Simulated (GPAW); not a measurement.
```cif
data_inp
_symmetry_space_group_name_H-M 'Fm-3m'
_symmetry_Int_Tables_number 225
_cell_length_a 5.7100
_cell_length_b 5.7100
_cell_length_c 5.7100
_cell_angle_alpha 90.000
_cell_angle_beta 90.000
_cell_angle_gamma 90.000
_cell_volume 186.17
loop_
_atom_site_label
_atom_site_type_symbol
_atom_site_symmetry_multiplicity
_atom_site_Wyckoff_symbol
_atom_site_fract_x
_atom_site_fract_y
_atom_site_fract_z
_atom_site_occupancy
In1 In 4 a 0.00000 0.00000 0.00000 1
P1 P 4 b 0.50000 0.00000 0.00000 1
_calc_subject 'InP: optical spectrum from first principles'
_calc_method 'DFT, LDA, plane-wave PAW (GPAW data sets), scalar-relativistic, RPA, optical limit (and 2 further levels or steps)'
_calc_program 'GPAW 26.7.0'
_calc_settings_of_one_run 'response mesh 16×16×16, line width 0.1 eV, carrier damping 0.1 eV, local field cutoff 50 eV, cutoff 400 eV, RPA kernel'
_calc_cost '3 runs, 95 s in all on 1 thread of Intel Xeon Platinum 8488C (Sapphire Rapids), shared host (the runs of this entry)'
_calc_notes 'GPAW’s carrier term has the form −ωp²/(ω + i·rate)², which damps like twice the rate and fails at low energy, so the curves leave the lowest energies out. The carriers’ damping of 0.1 eV is typed, not computed; it shapes the response at the lowest energies. Spin-orbit coupling is left out although heavy atoms are present.'
_calc_main_peak_of_the_optical_conductivity_above_1_ev_first_axis '2.56 eV'
_calc_centre_of_weight_of_the_strongest_loss_peak_in_the_window_first_axis '14.6 eV'
```

[Machine, clock and banner lines and Python warnings are left out of the logs.]

[Logs are printed without paths, hosts, clocks, repeated set-up lines and the standing remarks that a program may print on its own settings, such as how far it seeks lower states.]

[Hosts, paths, dates, database ids (printed as entryN), source tags and the programs' standing remarks are cut or masked in the printed files.]
